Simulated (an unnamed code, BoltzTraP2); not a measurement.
# Carriers in WN2

How do electrons and holes move in WN2? Find the band edges, their curvature and the transport coefficients against doping.

Main program and level: unnamed code; DFT LDA, scalar-relativistic, plane waves, PAW.

### Step 1. Set-up

Symmetry: P-6m2, No. 187, hexagonal system. Conventional cell: a = 2.916 Å, b = 2.916 Å, c = 3.901 Å, α = 90.00°, β = 90.00°, γ = 120.00°. Nearest to W lie 6 N at 2.09 Å. Nearest to N lie 1 N at 1.42 Å and 3 W at 2.09 Å. Farther neighbours and most contacts between anions are not listed.

### Step 2. A first look on a coarse mesh

A coarse mesh with broad smearing shows cheaply whether there is a gap and how far the cell is from rest. The later settings follow from it.

input.yaml reads:

```yaml
crystal:
  lattice:
    - [2.916412, 0.0, 0.0]
    - [-1.458206, 2.525687, 0.0]
    - [0.0, 0.0, 3.901109]
  atoms:
    - { symbol: W, position: [0.666667, 0.333333, 0.5] }
    - { symbol: "N", position: [0.0, 0.0, 0.818249] }
    - { symbol: "N", position: [0.0, 0.0, 0.181751] }
kpoints:
  mp_grid: { grid: [9, 9, 6] }
hamiltonian:
  xc: lda
scf:
  occupations: { method: gaussian, width: 0.1 }
output:
  forces: true
  stress: true
  eigenvalues: true
```

Run with:

```sh
$ dft run input.yaml --threads 2 --pin off --max-ram 5120MiB --backend cpu --events-out ev --progress --plain --runs-dir out
```

Numbers of over 12 decimals in the logs are rounded to 6 here.

The program printed:

```text
Warning: the atoms were moved onto the symmetric positions of the space group found under crystal.symmetry.tolerance 1.0e-5 (fractional; no operation is sought that the atoms, as they stand in a round, miss by more than twice it, and no atom is moved by as much as it), and the run uses the moved positions. Before a round's move an operation carried an atom to 1.94e-6 Å from where it should land, the largest such dist [...]
Engine: dft, aarch64-unknown-linux-gnu
Pseudopotentials: kind: paw
Pseudopotential: W, paw, valence charge 14, recommended cutoff 420 eV (normal), W.paw
Pseudopotential: N, paw, valence charge 5, recommended cutoff 420 eV (normal), N.paw
Functional definition: SPW92
  exchange = slater_x
  correlation = pw_c
Crystal: 3 atoms, lattice volume = 28.735 Å³
Basis set: ecut = 420 eV, 565 PW (Γ)
Bands: 16, of which v1, the nominal top of the filled ones, is band 12 counted from 1 (11 counted from 0)
Symmetry: 12 space group operations
Space group: P-6m2 (ITA 187), of the structure as read, at distance tolerance 3.1e-5 Å
k-points: 48 of 486 (time reversal used)
Non-local potential: W, projectors of the file, l = 0: 3, l = 1: 2, l = 2: 2, l = 3: 1
Non-local potential: N, projectors of the file, l = 0: 2, l = 1: 2, l = 2: 1
PAW form: soft (Blöchl's): semilocal exchange-correlation on the pseudo side does not see the compensation charge
PAW frozen core: W, regenerated for the run's functional, and the local potential with it (the file was generated under x = pbe(κ = 0.804, μ = 0.219515), c = pbe(β = 0.066725))
PAW frozen core: N, regenerated for the run's functional, and the local potential with it (the file was generated under x = pbe(κ = 0.804, μ = 0.219515), c = pbe(β = 0.066725))
PAW one-centre angular grid: W, 590 points (default); XC on 64 Gauss nodes
PAW one-centre angular grid: N, 110 points (default); XC on 64 Gauss nodes
Initial density: superposition of atomic densities (neutral atoms: chi_scale 0, normalization atom), corrected by the library's trained network
Initial wavefunctions: pseudopotential atomic-orbital guess
Functional: x = slater, c = lda
SCF iter   1: F=—  HF=-10879.174573 eV  |F-HF|=—  |Δ(HF+E_count)|=         —  Δρ=1.89e-2  dr2=1.03e-1  ethr=1.77e-3  ⟨swp⟩=5.6  Hψ=4029  notcnv=0
preconditioner: auto → none  [insulator: Δε(μ)=1.157 eV  Ē_g=11.714 eV  σ=0.100 eV  W_gap=1.00  n_scr=8 (ndim 8)  ℏωp=27.7 eV  f_vac=0.001  D(μ)=0.00/eV (n_scr^D=0)  ε∞_Penn≈6.6]
SCF iter   2: F=—  HF=-10879.157323 eV  |F-HF|=—  |Δ(HF+E_count)|=   1.73e-2  Δρ=7.36e-3  dr2=1.53e-2  ethr=4.30e-4  ⟨swp⟩=1.0  Hψ=1152  notcnv=0
SCF iter   3: F=—  HF=-10879.154397 eV  |F-HF|=—  |Δ(HF+E_count)|=   2.93e-3  Δρ=8.39e-4  dr2=1.16e-4  ethr=6.37e-5  ⟨swp⟩=2.0  Hψ=894  notcnv=0
SCF iter   4: F=—  HF=-10879.154353 eV  |F-HF|=—  |Δ(HF+E_count)|=   4.38e-5  Δρ=1.23e-4  dr2=4.66e-6  ethr=4.82e-7  ⟨swp⟩=2.3  Hψ=1173  notcnv=0
SCF iter   5: F=—  HF=-10879.154353 eV  |F-HF|=—  |Δ(HF+E_count)|=   3.52e-8  Δρ=3.40e-5  dr2=2.01e-7  ethr=1.94e-8  ⟨swp⟩=2.0  Hψ=1118  notcnv=0
SCF iter   6: F=-10879.154353 eV  HF=-10879.154353 eV  |F-HF|=6.46e-9  |Δ(HF+E_count)|=   5.35e-8  Δρ=8.11e-6  dr2=9.83e-9  ethr=4.17e-10  ⟨swp⟩=6.1  Hψ=3607  notcnv=0
SCF 1 converged in 6 iterations: F = -10879.154353 eV  dr2 = 9.83e-9
  greatest PAW one-centre occupation: 1.000 electrons in one spin orbital (limit 2), on the W atom at site 0 (counted from 0), in its partial waves of l = 0
SCF converged after 6 iterations
Free energy (F): -10879.154353 eV
Harris-Foulkes:  -10879.154353 eV  (|F-HF|=6.46e-9)
Internal energy: -10879.154353 eV  (E = F + TS)
E sigma→0 (E₀):  -10879.154353 eV
Fermi energy:    17.961086 eV
--- Per-component energies (eV) ---
  E_band       = -94.487934
  E_kinetic    = 714.144061
  E_local      = -1069.859966  (includes V_loc(G=0)·N_el)
  E_nonlocal   = 98.434137
  E_hartree    = 361.794233
  E_xc         = -383.892165
  E_vxc        = -390.760054  (∫ρ·V_xc dr)
  E_paw        = -8545.480559  (= ΣΔE_a)
  E_vpaw       = -170.035788  (= ΣTr[D̂ρ^β])
  E_aug_tail   = 0.000136  (compensation charges beyond the density's cutoff)
  E_ewald      = -2054.737471
  E_core_change = 0.443241  (= ΣΔE_core)
  E_smearing   = -0.000000  (= −TS)
  E_closure    = 0.000000  (closes the sum)
  Σ components = -10879.154353   (vs F -10879.154353, Δ=0.00e0)
--- Forces (eV/Å), atoms counted from 1 ---
  atom   1  W      0.00000000     0.00000000     0.00000000
  atom   2  N      0.00000000     0.00000000     0.09028430
  atom   3  N      0.00000000     0.00000000    -0.09028430
  max |Σ_I F_I| component: 2.00e-15 eV/Å
--- Stress (GPa, compression-positive) ---
      -12.105580      -0.000000       0.000000
       -0.000000     -12.105580       0.000000
        0.000000       0.000000     -14.409230
  P = ⅓ Tr σ = -12.8735 GPa (-128.735 kbar)
--- Band table (eV; the first three rows and the last of 48) ---
  k-point 0: bands = [... 8 lower, 11.2540, 15.2274, 15.2274, 16.1489, 18.6586, 18.6586, 20.8653, 21.5820]
  k-point 1: bands = [... 8 lower, 11.4060, 14.6671, 14.6671, 15.9340, 19.1539, 19.1539, 20.9706, 21.5274]
  k-point 2: bands = [... 8 lower, 11.8411, 13.6587, 13.6587, 15.0625, 19.6968, 19.6968, 21.5343, 21.6817]
  k-point 47: bands = [... 8 lower, 11.2030, 13.5542, 13.6922, 17.3360, 18.9758, 19.1523, 21.6568, 22.9154]
```

It took 1.2 s on 2 threads of Arm Neoverse V2, shared host; peak memory 0.28 GiB.

Reading the cycles: dr2 is the Hartree energy of the density residual (eV), the measure of convergence; HF is the Harris–Foulkes estimate of the energy, which meets the free energy F at convergence.

Numbers from this step:

| Property | Result |
| --- | --- |
| free energy | -10879.1544 eV |
| pressure | -12.87 GPa |
| energy per atom | -3626.3848 eV |
| volume per atom | 9.578 Å³ |
| VBM k | 0.3333, 0.3333, -0.5 |
| CBM k | 0.3333, 0.3333, 0 |
| gap on the ground-state mesh | 1.250 eV |
| direct gap on the ground-state mesh | 1.640 eV |

Force by atom:

| atom | x (eV/Å) | y (eV/Å) | z (eV/Å) | size |
| --- | --- | --- | --- | --- |
| W1 | 0.0000 | 0.0000 | 0.0000 | 0.0000 |
| N2 | 0.0000 | 0.0000 | 0.0903 | 0.0903 |
| N3 | 0.0000 | 0.0000 | -0.0903 | 0.0903 |

The cell starts stretched (-12.9 GPa), and the mesh shows a gap of 1.25 eV.

### Step 3. Rough relaxation

The start is far from rest, so a rough relaxation on the coarse mesh comes first.

input.yaml, as its differences from that of step 2:

```diff
@@ -19 +19,6 @@
   eigenvalues: true
+relax:
+  adjacent_minimum: "off"
+  f_tol: 0.05
+  max_steps: 80
+  cell: { stress_tol: 0.5 }
```

The program printed:

```text
[...]
Crystal: 3 atoms, lattice volume = 28.735 Å³
Basis set: ecut = 420 eV, 565 PW (Γ)
Bands: 16, of which v1, the nominal top of the filled ones, is band 12 counted from 1 (11 counted from 0)
Symmetry: 12 space group operations
[...]
k-points: 48 of 486 (time reversal used)
[...]
SCF iter   1: F=—  HF=-10879.174571 eV  |F-HF|=—  |Δ(HF+E_count)|=         —  Δρ=1.89e-2  dr2=1.03e-1  ethr=1.77e-3  ⟨swp⟩=5.6  Hψ=4029  notcnv=0
[...]
SCF iter   6: F=-10879.154353 eV  HF=-10879.154353 eV  |F-HF|=6.46e-9  |Δ(HF+E_count)|=   5.35e-8  Δρ=8.04e-6  dr2=9.76e-9  ethr=4.17e-10  ⟨swp⟩=6.1  Hψ=3596  notcnv=0
SCF 1 converged in 6 iterations: F = -10879.154353 eV  dr2 = 9.76e-9
[...]
relax step   1: F+E_penalty+E_count = -10879.15435335 eV  Δ(F+E_penalty+E_count) = +0.000e0 eV  max|allowed force component| = 9.028e-2 eV/Å  Δτ_max = 0.0000 Å  P = -12.873 GPa  Ω = 28.735 Å³  (6 SCF iters, dr2 threshold 1.00e-7 eV, accepted)
Crystal: 3 atoms, lattice volume = 27.443 Å³
Basis set: ecut = 420 eV, 529 PW (Γ)
[...]
iter 1 solved again at ethr=6.01e-5 eV; its pass at ethr=3.10e-3 eV (dr2=1.44e-2 eV) is discarded
[...]
SCF iter   6: F=-10879.190393 eV  HF=-10879.190393 eV  |F-HF|=2.27e-10  |Δ(HF+E_count)|=  2.42e-10  Δρ=1.34e-6  dr2=3.25e-10  ethr=9.11e-11  ⟨swp⟩=2.3  Hψ=2657  notcnv=0
SCF 2 converged in 6 iterations: F = -10879.190393 eV  dr2 = 3.25e-10
relax step   2: F+E_penalty+E_count = -10879.19039315 eV  Δ(F+E_penalty+E_count) = -3.604e-2 eV  max|allowed force component| = 3.465e-1 eV/Å  Δτ_max = 0.0039 Å  P = +3.655 GPa  Ω = 27.443 Å³  energy of the carried Pulay correction = +7.087e-3 eV  (6 SCF iters, dr2 threshold 3.00e-7 eV, accepted)
Crystal: 3 atoms, lattice volume = 27.775 Å³
[...]
SCF iter   6: F=-10879.199476 eV  HF=-10879.199476 eV  |F-HF|=1.82e-12  |Δ(HF+E_count)|=  3.73e-10  Δρ=3.79e-7  dr2=1.59e-11  ethr=6.20e-12  ⟨swp⟩=1.2  Hψ=2146  notcnv=0
SCF 3 converged in 6 iterations: F = -10879.199476 eV  dr2 = 1.59e-11
relax step   3: F+E_penalty+E_count = -10879.19947564 eV  Δ(F+E_penalty+E_count) = -9.082e-3 eV  max|allowed force component| = 1.793e-1 eV/Å  Δτ_max = 0.0023 Å  P = -0.003 GPa  Ω = 27.775 Å³  energy of the carried Pulay correction = +5.235e-3 eV  (6 SCF iters, dr2 threshold 3.00e-7 eV, accepted)
[...]
relax step   4: F+E_penalty+E_count = -10879.19996409 eV  Δ(F+E_penalty+E_count) = -4.885e-4 eV  max|allowed force component| = 1.112e-1 eV/Å  Δτ_max = 0.0015 Å  P = -0.123 GPa  Ω = 27.768 Å³  energy of the carried Pulay correction = +5.272e-3 eV  (6 SCF iters, dr2 threshold 3.00e-7 eV, accepted)
[...]
relax step   5: F+E_penalty+E_count = -10879.20025268 eV  Δ(F+E_penalty+E_count) = -2.886e-4 eV  max|allowed force component| = 5.878e-4 eV/Å  Δτ_max = 0.0018 Å  P = +0.005 GPa  Ω = 27.753 Å³  energy of the carried Pulay correction = +5.357e-3 eV  (6 SCF iters, dr2 threshold 3.00e-7 eV, accepted)
[...]
SCF iter   6: F=-10879.195570 eV  HF=-10879.195570 eV  |F-HF|=7.28e-12  |Δ(HF+E_count)|=  3.64e-12  Δρ=6.53e-8  dr2=5.14e-13  ethr=1.00e-12  ⟨swp⟩=1.9  Hψ=1838  notcnv=0
SCF 6 converged in 6 iterations: F = -10879.195570 eV  dr2 = 5.14e-13
relax step   6: F+E_penalty+E_count = -10879.19556987 eV  Δ(F+E_penalty+E_count) = +4.683e-3 eV  max|allowed force component| = 1.339e-3 eV/Å  Δτ_max = 0.0000 Å  P = -0.243 GPa  Ω = 27.753 Å³  stress off target by 3.65e-1 GPa  SCF on the basis re-selected at this cell (its energy is not comparable with the rows above)  (6 SCF iters)
basis re-selected at this cell: Δ(F+E_penalty+E_count) = +4.683e-3 eV, ΔP = -0.248 GPa vs the last step (what re-selecting the basis moved, of the pressure what is left beyond the Pulay correction that the steps carried, after the strain that the cell walked since its last selection, with what the two solves' SCF thresholds leave and, on support functions, any second-order correction that the steps lacked; it is no m [...]
SCF converged after 6 iterations
Free energy (F): -10879.195570 eV
[...]
Internal energy: -10879.195570 eV  (E = F + TS)
E sigma→0 (E₀):  -10879.195570 eV
Fermi energy:    18.783876 eV
[...]
--- Forces (eV/Å), atoms counted from 1 ---
  atom   1  W      0.00000000    -0.00000000     0.00000000
  atom   2  N      0.00000000    -0.00000000    -0.00133916
  atom   3  N      0.00000000    -0.00000000     0.00133916
  max |Σ_I F_I| component: 5.92e-16 eV/Å
--- Stress (GPa, compression-positive) ---
       -0.181606       0.000000       0.000000
        0.000000      -0.181606       0.000000
        0.000000       0.000000      -0.364858
  P = ⅓ Tr σ = -0.2427 GPa (-2.427 kbar)
--- Band table (eV; the first three rows and the last of 48) ---
  k-point 0: bands = [... 8 lower, 11.8518, 15.9818, 15.9818, 16.8031, 19.4141, 19.4141, 21.7829, 22.5229]
  k-point 1: bands = [... 8 lower, 12.0063, 15.3878, 15.3878, 16.5770, 19.9527, 19.9527, 21.9004, 22.4582]
  k-point 2: bands = [... 8 lower, 12.4494, 14.3392, 14.3392, 15.6951, 20.5492, 20.5492, 22.4770, 22.6068]
  k-point 47: bands = [... 8 lower, 11.7534, 14.2674, 14.3926, 18.1537, 19.9136, 20.0594, 22.5085, 24.0268]
--- Relaxed structure (5 steps of the walk, 5 accepted, 1 SCFs on fresh bases) ---
  F+E_penalty+E_count = -10879.19556987 eV   max|allowed force component| = 1.339e-3 eV/Å   (the final SCF, on the basis selected at the relaxed cell)
  cell:  # Å, volume = 27.7528 Å³
    - [2.878203, 0.0, 0.0]
    - [-1.439101, 2.492597, 0.0]
    - [0.0, 0.0, 3.868419]
  atoms:
    - { symbol: W, position: [0.666667, 0.333333, 0.5] }
    - { symbol: N, position: [-1.2335830501787001e-17, 1.233583050178702e-17, 0.819515] }
    - { symbol: N, position: [-1.2335830501787001e-17, 1.233583050178702e-17, 0.180485] }
```

It took 6.7 s on 2 threads; peak memory 0.3 GiB; 13 s of CPU time.

Step by step:

| step | energy less that of the first step (eV) | largest force component (eV/Å) | pressure (GPa) | volume (Å³) |
| --- | --- | --- | --- | --- |
| 1 | 0.0000 | 0.0903 | -12.87 | 28.74 |
| 2 | -0.0360 | 0.3465 | 3.65 | 27.44 |
| 3 | -0.0451 | 0.1793 | 0.00 | 27.77 |
| 4 | -0.0456 | 0.1112 | -0.12 | 27.77 |
| 5 | -0.0459 | 0.0006 | 0.01 | 27.75 |
| 6* | -0.0412 | 0.0013 | -0.24 | 27.75 |

Relaxation steps marked * repeat the geometry before them on a plane-wave basis chosen anew for their cell, so energy and pressure can jump there.

The run keeps the 12 symmetry operations that it works with, so distortions that break them were not tested.

| conventional cell, symmetrised | before | after | change |
| --- | --- | --- | --- |
| a (Å) | 2.916 | 2.878 | -1.3 % |
| b (Å) | 2.916 | 2.878 | -1.3 % |
| c (Å) | 3.901 | 3.868 | -0.8 % |
| volume (Å³/atom) | 9.58 | 9.25 | -3.4 % |

The relaxed structure:

```xyz
3
Lattice="2.8782 0.0000 0.0000 -1.4391 2.4926 0.0000 0.0000 0.0000 3.8684" Properties=species:S:1:pos:R:3 pbc="T T T"
W     1.4391    0.8309    1.9342
N     0.0000    0.0000    3.1702
N     0.0000    0.0000    0.6982
```

This step gave:

| Property | Result |
| --- | --- |
| free energy | -10879.1956 eV |
| pressure | -0.2427 GPa |
| energy per atom | -3626.3985 eV |
| volume per atom | 9.251 Å³ |
| CBM k | 0, 0, 0 |
| gap on the ground-state mesh | 1.260 eV |
| direct gap on the ground-state mesh | 1.760 eV |

The relaxation ends with a largest force component of 0.0013 eV/Å and a pressure of -0.24 GPa.

(Part 1 of 4 ends here.)

[Launcher and loader lines and one remark on files are left out of these logs.]

[Logs are printed without paths, hosts, clocks, repeated set-up lines and the standing remarks that a program may print on its own settings, such as how far it seeks lower states.]

[Hosts, paths, dates, database ids (printed as entryN), source tags and the programs' standing remarks are cut or masked in the printed files.]
